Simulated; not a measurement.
# Fe_Al in Al2O3 (R-3c), charge +1, part 2 of 2

Wanted: the geometry of Fe_Al at charge +1 in Al2O3 (R-3c), and the states that it brings. We take a cell of 80 host atoms with 1 Al taken out and 1 Fe put in.

Plane-wave PAW DFT, PBEsol; relaxation and single points of a defect supercell at fixed charge in a uniform background.

So far: Set-up; Geometry, PBEsol.

### 3. Levels and charges at this geometry

Level of this step: plane-wave PAW DFT, PBEsol; single point of a charged defect supercell on the structure relaxed with PBEsol; PAW set soft_1.

Defect states can disperse in a cell of this size, so the energy is taken again at a 2×2×2 shifted mesh, on the relaxed structure. This run also reports how far each state near the gap is spread, and the spin density at the nuclei.

The sampling is now a 2×2×2 shifted mesh.

The input, qp1_M2.point/input.yaml:

```yaml
crystal:
  checkpoint: "../qp1_M2.relax.run"
  host: checkpoint
total_charge: 1
basis:
  ecutwfc: 420
  xc_grid: 2
hamiltonian:
  xc: pbesol
  pseudopotentials: { kind: paw, paw: { folder: soft_1 }, xc_functional: pbe }
kpoints:
  mp_grid: { grid: [2, 2, 2], shift: [0.5, 0.5, 0.5] }
magnetization:
  spin_polarized: true
  initial_magnetization: 2
  spin_locking: { lock_magnetization: hard }
scf:
  occupations: { method: fermi_dirac, width: 0.01 }
  max_iter: 80
output:
  forces: true
  eigenvalues: true
  charged_corrections:
    epsilon: [3.29, 3.29, 3.26]
    static_epsilon: [9.66, 9.66, 11.75]
    defect_position: [0.426023, 0.426023, 0.426023]
  eigenstates: { localisation: true }
  populations: true
  efg: {}
  band_densities: [{ bands: [v1, v1] }, { bands: [c1, c1] }]
  write_density: true
  write_potential: true
  volumetric_format: npy
checkpoint:
  read: "../qp1_M2.relax.run"
  write: "../qp1_M2.point.run"
  compress: false
  write_wavefunctions: false
  write_every: 100000
```

The run is started by

```bash
$ dft run input.yaml --threads 4 --pin off --max-ram 15073MiB --backend cpu --events-out ev --progress --plain --runs-dir out
```

Numbers of over 12 decimals in the logs are rounded to 6 here.

Log:

```text
[...]
crystal.checkpoint: the structure is that of <dir>, a `relax` run, at its step 7: its result, under pbesol at a charge of 1 e; 80 atoms read, 1 with a starting moment; crystal.structure_sha256 for this input is
[...]
Crystal: 80 atoms, lattice volume = 684.717 Å³
Basis set: ecut = 420 eV, 13355 PW (Γ), exchange–correlation on 144×144×144 points (8 copies of the dense FFT grid, shifted against one another)
Bands: 279, of which v1, the nominal top of the filled ones, is band 198 counted from 1 (197 counted from 0)
Symmetry: 1 space group operations
[...]
k-points: 4 of 8 (time reversal used)
[...]
Stability of the state it starts from, as read at its close in the collinear treatment: not read negative (Ritz values of 1 − χ₀K, real part plus size of imaginary part, from 0.30 to 0.84, by its mixing steps under no symmetry); [...]
Starting moments: Σ|m| = 2 μB on 1 of 80 sites; this step starts from the density that it was given
[...]
iter 1 solved again at ethr=2.54e-7 eV; its pass at ethr=3.10e-3 eV (dr2=1.01e-3 eV) is discarded
[...]
SCF iter  12: F=-47759.713094 eV  HF=-47759.713094 eV  |F-HF|=3.46e-9  |Δ(HF+E_count)|=  6.98e-10  Δρ=1.26e-6 (↑4.02e-7 ↓1.26e-6)  dr2=5.70e-9  dr2_m=2.16e-9  M=2.000 μB ∫|m|=2.241 μB  ethr=7.40e-12  ⟨swp⟩=7.1  Hψ=9950  notcnv=0
SCF 1 converged in 12 iterations: F = -47759.713094 eV  dr2 = 5.70e-9
[...]
SCF converged after 12 iterations
[...]
Magnetization: 2.0000 μB (199.0000 up, 197.0000 down)
Absolute magnetization: 2.2568 μB (∫|ρ↑−ρ↓|, with the PAW one-centre terms)
[...]
Per-site moments (μB) at R_I (Å): [(0.000845713, 0.758078), (1.567430, 0.761508), (3.940109803872448e-5, 0.767901), [... 77 left out ...]
Free energy (F): -47759.713094 eV
[...]
Internal energy: -47759.712434 eV  (E = F + TS)
E sigma→0 (E₀):  -47759.712764 eV
Entropy (-TS):   -0.000660 eV (-0.008 meV/atom)
Fermi energy:    9.038744 (↑ 9.095965, ↓ 9.038744) eV
[...]
--- Forces (eV/Å), atoms counted from 1 ---
  atom   1  Al    -0.00479052    -0.00289193     0.00354834
  atom   2  Fe    -0.00475791     0.00934375    -0.03016059
  [... 15 atoms left out ...]
  atom  18  O      0.00224239     0.01269637     0.00195659
  [... 1 atom left out ...]
  atom  20  O      0.00157432     0.01910545     0.01389178
  [... 4 atoms left out ...]
  atom  25  O      0.00139453    -0.00264216    -0.00553131
  atom  26  O      0.00834785    -0.02086059     0.01222509
  [... 6 atoms left out ...]
  atom  33  Al     0.00395038     0.00450391     0.01091226
  [... 13 atoms left out ...]
  atom  47  O     -0.00910567    -0.01096705     0.00417418
  [... 1 atom left out ...]
  atom  49  O      0.00016976    -0.01131697     0.02490201
  [... 13 atoms left out ...]
  atom  63  Al     0.00324520     0.00312761     0.01086465
  [... 17 atoms left out ...]
  max |Σ_I F_I| component: 3.24e-6 eV/Å
--- PAW observables at the nuclei: V_zz in 10²¹ V/m², potentials from the cell's mean, atoms counted from 1 ---
  atom   1  Al V_zz =    +1.201071   η = 0.0483   by run symmetry: allowed
            electrostatic potential = -1231.389157 V   contact ρ = 10081.867241 e/Å³   contact ρ_s (e/Å³): all electrons +0.049238, valence +0.049873
  atom   2  Fe V_zz =   +16.054686   η = 0.1598   by run symmetry: allowed
[...]
atom  18  O  V_zz =    +6.059157   η = 0.9193   by run symmetry: allowed
[...]
atom  20  O  V_zz =    +7.050096   η = 0.6247   by run symmetry: allowed
[...]
atom  25  O  V_zz =    +6.102476   η = 0.7210   by run symmetry: allowed
[...]
atom  26  O  V_zz =    +6.835840   η = 0.3976   by run symmetry: allowed
[...]
atom  33  Al V_zz =    -0.535222   η = 0.9281   by run symmetry: allowed
[...]
atom  47  O  V_zz =    +6.021082   η = 0.8277   by run symmetry: allowed
[...]
atom  49  O  V_zz =    +6.914869   η = 0.7660   by run symmetry: allowed
[...]
atom  63  Al V_zz =    +0.553234   η = 0.8621   by run symmetry: allowed
[...]
F Makov-Payne    = n/a  (the rows are of the electrons' constant alone; dft place-levels tells what screens the charge)
[...]
--- Band table (eV; the first three rows and the last of 8) ---
[...]
[... further k-points left out ...]
--- Löwdin populations: 80 sites ---
  site symbol       q [e]    m [muB]
     0     Al      1.7570     0.0057
     1     Fe     14.6141     1.7349
  [... 15 atoms left out ...]
    17      O      6.7015    -0.0044
  [... 1 atom left out ...]
    19      O      6.6868     0.0365
  [... 4 atoms left out ...]
    24      O      6.6919     0.0156
    25      O      6.6703     0.0647
  [... 6 atoms left out ...]
    32     Al      1.7571     0.0037
  [... 13 atoms left out ...]
    46      O      6.6965    -0.0012
  [... 1 atom left out ...]
    48      O      6.6672     0.0757
  [... 13 atoms left out ...]
    62     Al      1.7585     0.0009
  [... 17 atoms left out ...]
  spilling = 0.007563 (of n_electrons = 396.000000)
--- Band densities, each state counted as filled ---
  window                                       electrons  max residual (eV)  cut levels
  bands: [v1, v1]                    1.000000 + 1.000000             1.6e-6           0
  bands: [c1, c1]                    1.000000 + 1.000000             2.5e-4           0
```

Wall time 3.2 min (4 threads of Arm Neoverse V1, shared host); peak memory 4.1 GiB.

Under PBEsol at a 2×2×2 shifted mesh the largest force component on this structure is 0.03 eV/Å.

From eigenstates.tsv, first k-point; energies on the run's zero. The participation number counts the atoms that a state is spread over, of 80; bands count from 0.

```csv
spin,band,energy (eV),occupation,participation,largest share on,share
down,191,7.376,1.00,39.4,O27,0.06
down,192,7.399,1.00,42.6,O36,0.04
down,193,7.417,1.00,31.3,O19,0.06
down,194,7.568,1.00,48.4,O60,0.04
down,195,7.580,1.00,48.0,O37,0.03
down,196,8.986,0.99,1.8,Fe2,0.74
down,197,9.091,0.01,1.8,Fe2,0.74
down,198,9.184,0.00,1.8,Fe2,0.74
down,199,10.873,0.00,2.5,Fe2,0.61
down,200,11.152,0.00,2.3,Fe2,0.64
down,201,14.014,0.00,79.3,Al1,0.01
up,193,7.411,1.00,30.4,O35,0.06
up,194,7.498,1.00,26.4,Fe2,0.13
up,195,7.532,1.00,10.3,Fe2,0.25
up,196,7.572,1.00,48.0,O59,0.03
up,197,7.592,1.00,41.9,Fe2,0.06
up,198,8.140,1.00,2.7,Fe2,0.60
up,199,10.064,0.00,3.1,Fe2,0.53
up,200,10.221,0.00,3.0,Fe2,0.55
up,201,14.005,0.00,79.3,Al1,0.01
up,202,15.482,0.00,78.6,O16,0.01
up,203,16.551,0.00,77.4,Al1,0.02
```

Under PBEsol at the first k-point of a 2×2×2 shifted mesh, the highest filled state is spin down, spread over 2 of 80 atoms, and the lowest empty one, 0.11 eV above it, is spin down, spread over 2 of 80 atoms.

Valence electrons by atom (Löwdin), nearest atoms first, with the excess over far atoms of the same element, which can also hold differences between inequivalent host sites (the log counts sites from 0):

```csv
atom,distance from the centre (Å),electrons,excess
Fe2,0.08,14.614,-
O49,1.81,6.667,-0.102
O26,1.82,6.670,-0.099
O20,1.84,6.687,-0.082
O25,1.96,6.692,-0.077
O47,1.98,6.696,-0.072
O18,1.98,6.702,-0.067
Al1,2.72,1.757,0.019
```

The largest moments in the atoms' spheres: Fe2 1.57, O49 0.06, O26 0.05, O20 0.03, O25 0.01, O18 -0.01 μB.

Contact couplings A = (2/3) μ0 ge μB gN μN ρs / (2S h), for each element's most abundant magnetic isotope:

```csv
atom,isotope,distance from the centre (Å),contact spin density (e/Å³),A (MHz)
Fe2,57Fe,0.08,-1.68,-18.0
Al53,27Al,2.82,0.0811,7.0
Al33,27Al,2.82,0.0729,6.3
Al1,27Al,2.72,0.0492,4.3
Al64,27Al,3.53,0.0296,2.6
Al41,27Al,3.24,0.0290,2.5
O20,17O,1.84,0.0373,-1.7
Al63,27Al,2.82,0.0175,1.5
O26,17O,1.82,0.0317,-1.4
O47,17O,1.98,0.0282,-1.3
```

Spin density in the ac plane at fractional y = 0.426, through the centre, with atoms of Fe and O and Al within 0.45 Å of it.

Values in e/Å³, 13 rows by 16 columns, each cell a mean:
```
0.0 0.0 0.0 0.0 0.0 0.0 0.0 0.0 0.0 0.0 0.0 0.0 0.0 0.0 0.0 0.0
0.0 0.0 0.0 0.0 0.0 0.0 0.0 0.0 0.0 0.0 0.0 0.0 0.0 0.0 0.0 0.0
0.0 0.0 0.0 0.0 0.0 0.0 0.0 0.0 0.0 0.0 0.0 0.0 0.0 0.0 0.0 0.0
0.0 0.0 0.0 0.0 0.0 0.0 0.0 0.0 0.0 0.0 0.0 0.0 0.0 0.0 0.0 0.0
0.0 0.0 0.0 0.0 0.0 0.0 0.0 0.0 0.0 0.0 0.0 0.0 0.0 0.0 0.0 0.0
0.0 0.0 0.0 0.0 0.0 0.0 0.0 0.0 0.0 0.0 0.0 0.0 0.0 0.0 0.0 0.0
0.0 0.0 0.0 0.0 0.0 0.3 0.6 0.2 0.0 0.0 0.0 0.0 0.0 0.0 0.0 0.0
0.0 0.0 0.0 0.0 0.0 0.2 2.1 2.0 0.2 0.0 0.0 0.0 0.0 0.0 0.0 0.0
0.0 0.0 0.0 0.0 0.0 0.0 0.1 0.3 0.2 0.0 0.0 0.0 0.0 0.0 0.0 0.0
0.0 0.0 0.0 0.0 0.0 0.0 0.0 0.0 0.0 0.0 0.0 0.0 0.0 0.0 0.0 0.0
0.0 0.0 0.0 0.0 0.0 0.0 0.0 0.0 0.0 0.0 0.0 0.0 0.0 0.0 0.0 0.0
0.0 0.0 0.0 0.0 0.0 0.0 0.0 0.0 0.0 0.0 0.0 0.0 0.0 0.0 0.0 0.0
0.0 0.0 0.0 0.0 0.0 0.0 0.0 0.0 0.0 0.0 0.0 0.0 0.0 0.0 0.0 0.0
```
Columns run along a (10.3 Å), rows up along c (10.3 Å). Atoms in or near the plane, at fractional coordinates: Fe at (0.42, 0.42), O at (0.03, 0.22), O at (0.28, 0.12), Al at (0.43, 0.93), O at (0.03, 0.72), O at (0.28, 0.62), Al at (0.93, 0.43), O at (0.53, 0.22), O at (0.78, 0.12), Al at (0.93, 0.93), O at (0.53, 0.72), O at (0.78, 0.63).

Valence density in the ac plane at fractional y = 0.426, through the centre, with atoms of Fe and O and Al within 0.45 Å of it. It is the smooth field of the valence electrons, not physical close to the nuclei.

Ten steps, logarithmic in the rise over the least value, from '_' (0 e/Å³) to '@' (26 e/Å³), each cell a mean:
```
__________..........____________________........__________
__..______..::::::..__________..________..::::::..________
____________..::::::..__________________..::::::....______
____________....::::........______________..::::..........
....__________............::::..____________..........::::
--::..______......____..::--==--..______........__....--==
++==::..__..::----::....::==++++--..____::----::..__..--++
++++--..__..--++++==::....::==++==::..__::==++++--..__..--
------::..__::==****--..____::----::..__..--++**++::..__..
__......____..::==++==::______........____..--====--..____
______________..::----::..__________________..::--::..____
________________..::----::..__________________........____
__________........::**%%##++..__________........__________
__..______..::::::::++%%@@%%==....______..::::::..________
____________..::::::::**%%%%**::..______..::::::....______
____________....::....::==++==::..________..::::..........
..____________..........::::::..____________..........::::
--::..______......____..::--==--..______........__....--==
++==::..__..::----::....::==++++--..____::----::..__..--++
++++--..__..--==++==::....::==++==::..__::==++++--..__..--
------::..__::==**++--..____::----::..__..--++**==::..__..
__......____..::==++==::______........____..--====--..____
________________..::--::..__________________..::--::..____
__________________........____________________........____
```
Columns run along a (10.3 Å), rows up along c (10.3 Å). Atoms in or near the plane, at fractional coordinates: Fe at (0.42, 0.42), O at (0.03, 0.22), O at (0.28, 0.12), Al at (0.43, 0.93), O at (0.03, 0.72), O at (0.28, 0.62), Al at (0.93, 0.43), O at (0.53, 0.22), O at (0.78, 0.12), Al at (0.93, 0.93), O at (0.53, 0.72), O at (0.78, 0.63).

Electrostatic potential energy in the ac plane at fractional y = 0.426, through the centre, with atoms of Fe and O and Al within 0.45 Å of it. With pseudopotentials it is smooth inside the atoms' cores, unlike the true potential.

Values in eV, 13 rows by 16 columns, each cell a mean:
```
  6  13  13  11   9  -2   7   2   6  13  13  11   9  -2   7   2
 -2  11  12   7   5   6   0   3  -3  11  11   7   5   6   0   2
  4  11  12   6  -3   2   8   2   4  10  12   6  -4   2   8   2
-17   7  12   8  -3   3   9  -8 -17   7  12   9  -3   2   9  -8
 -4   3   9   8 -21 -13  11  11  -4   3   9   8 -20 -12  11  11
 14  12  10  10   6  -5   9  13  14  12  10  10   6  -3   8  13
 11  14  13  11   8 -13 -20  -4  12  14  13  12   9  -3   1   1
  1  12  12   9   7  -6 -26 -26  -3  12  12   9   8   2   5   8
  0  10  11   5   1   6  -2 -16  -5  10  11   5  -1   5   4  -2
 -2  11  12   8  -1   1   9  -5  -2  11  12   9  -1  -1   8  -4
-20   1  11   7 -16  -1  10   1 -21   1  11   7 -16  -1  10   2
 11   9   9  10  -7 -14  10  13  11   8   9  10  -6 -14  10  13
 13  13  12  11   9   1   1   8  13  13  12  11   9   0   1   8
```
Columns run along a (10.3 Å; values clipped at the 3rd and 97th percentile), rows up along c (10.3 Å). Atoms in or near the plane, at fractional coordinates: Fe at (0.42, 0.42), O at (0.03, 0.22), O at (0.28, 0.12), Al at (0.43, 0.93), O at (0.03, 0.72), O at (0.28, 0.62), Al at (0.93, 0.43), O at (0.53, 0.22), O at (0.78, 0.12), Al at (0.93, 0.93), O at (0.53, 0.72), O at (0.78, 0.63).

### 4. Results

| Property | Result |
| --- | --- |
| charge | +1 |
| total moment | 2.00 μB, locked in the input |
| energy gained in the first finished relaxation of this state as set up | 1.82 eV, from the randomly displaced start |
| largest displacement from the ideal sites | 0.08 Å |
| neighbours of Fe2 | O 1.85, O 1.86, O 1.88, O 1.91, O 1.92, O 1.93 Å |
| correction by place-levels, image charge and alignment (PBEsol) | 0.34 eV |
| move of Fe2 off its site | 0.08 Å |
| highest filled state at the first k-point | spin down, spread over 2 of 80 atoms |
| lowest empty state at the first k-point | 0.11 eV above it, spin down, spread over 2 of 80 atoms |
| largest moment in an atom's sphere | 1.57 μB on Fe2 |
| largest contact hyperfine coupling | -18.0 MHz (57Fe, Fe2) |

At charge +1 the cell relaxes by 1.82 eV from its start (a figure that depends in part on that start) in its first finished relaxation; after the last one (PBEsol) atoms stand up to 0.08 Å from the ideal sites; at the first k-point the highest filled state is spread over 2 of 80 atoms and the lowest empty one lies 0.11 eV above it. place-levels (PBEsol) holds charge +1 at 2 μB (lowest), 4 μB (0.46 eV over the lowest) and 0 μB (0.77 eV over the lowest), and puts (+1/0) at 1.63 eV above the valence top, with a gap of 6.04 eV. The energy fell by 1.816 eV from the randomly displaced start; against the sites as typed, Fe2 ends farthest off, by 0.08 Å, once the mean shift is taken out. Against a neutral run at the same places, place-levels reads the difference in charge as narrow (1.18 Å where it is widest against the cell, wide from 1.36 Å); the carrier so read can be that of either run. Keep in mind: PBEsol makes the gap too small and tends to spread out bound carriers.

[Logs are printed without paths, hosts, clocks, repeated set-up lines and the standing remarks that a program may print on its own settings, such as how far it seeks lower states.]

[Hosts, paths, dates, database ids (printed as entryN), source tags and the programs' standing remarks are cut or masked in the printed files.]

[A defect's name tells the site on which it was built; relaxed atoms can leave that site.]

[For some hosts the program warned that the k-mesh of the response run may be too coarse for force constants and the static dielectric constant; such warnings are not shown here.]
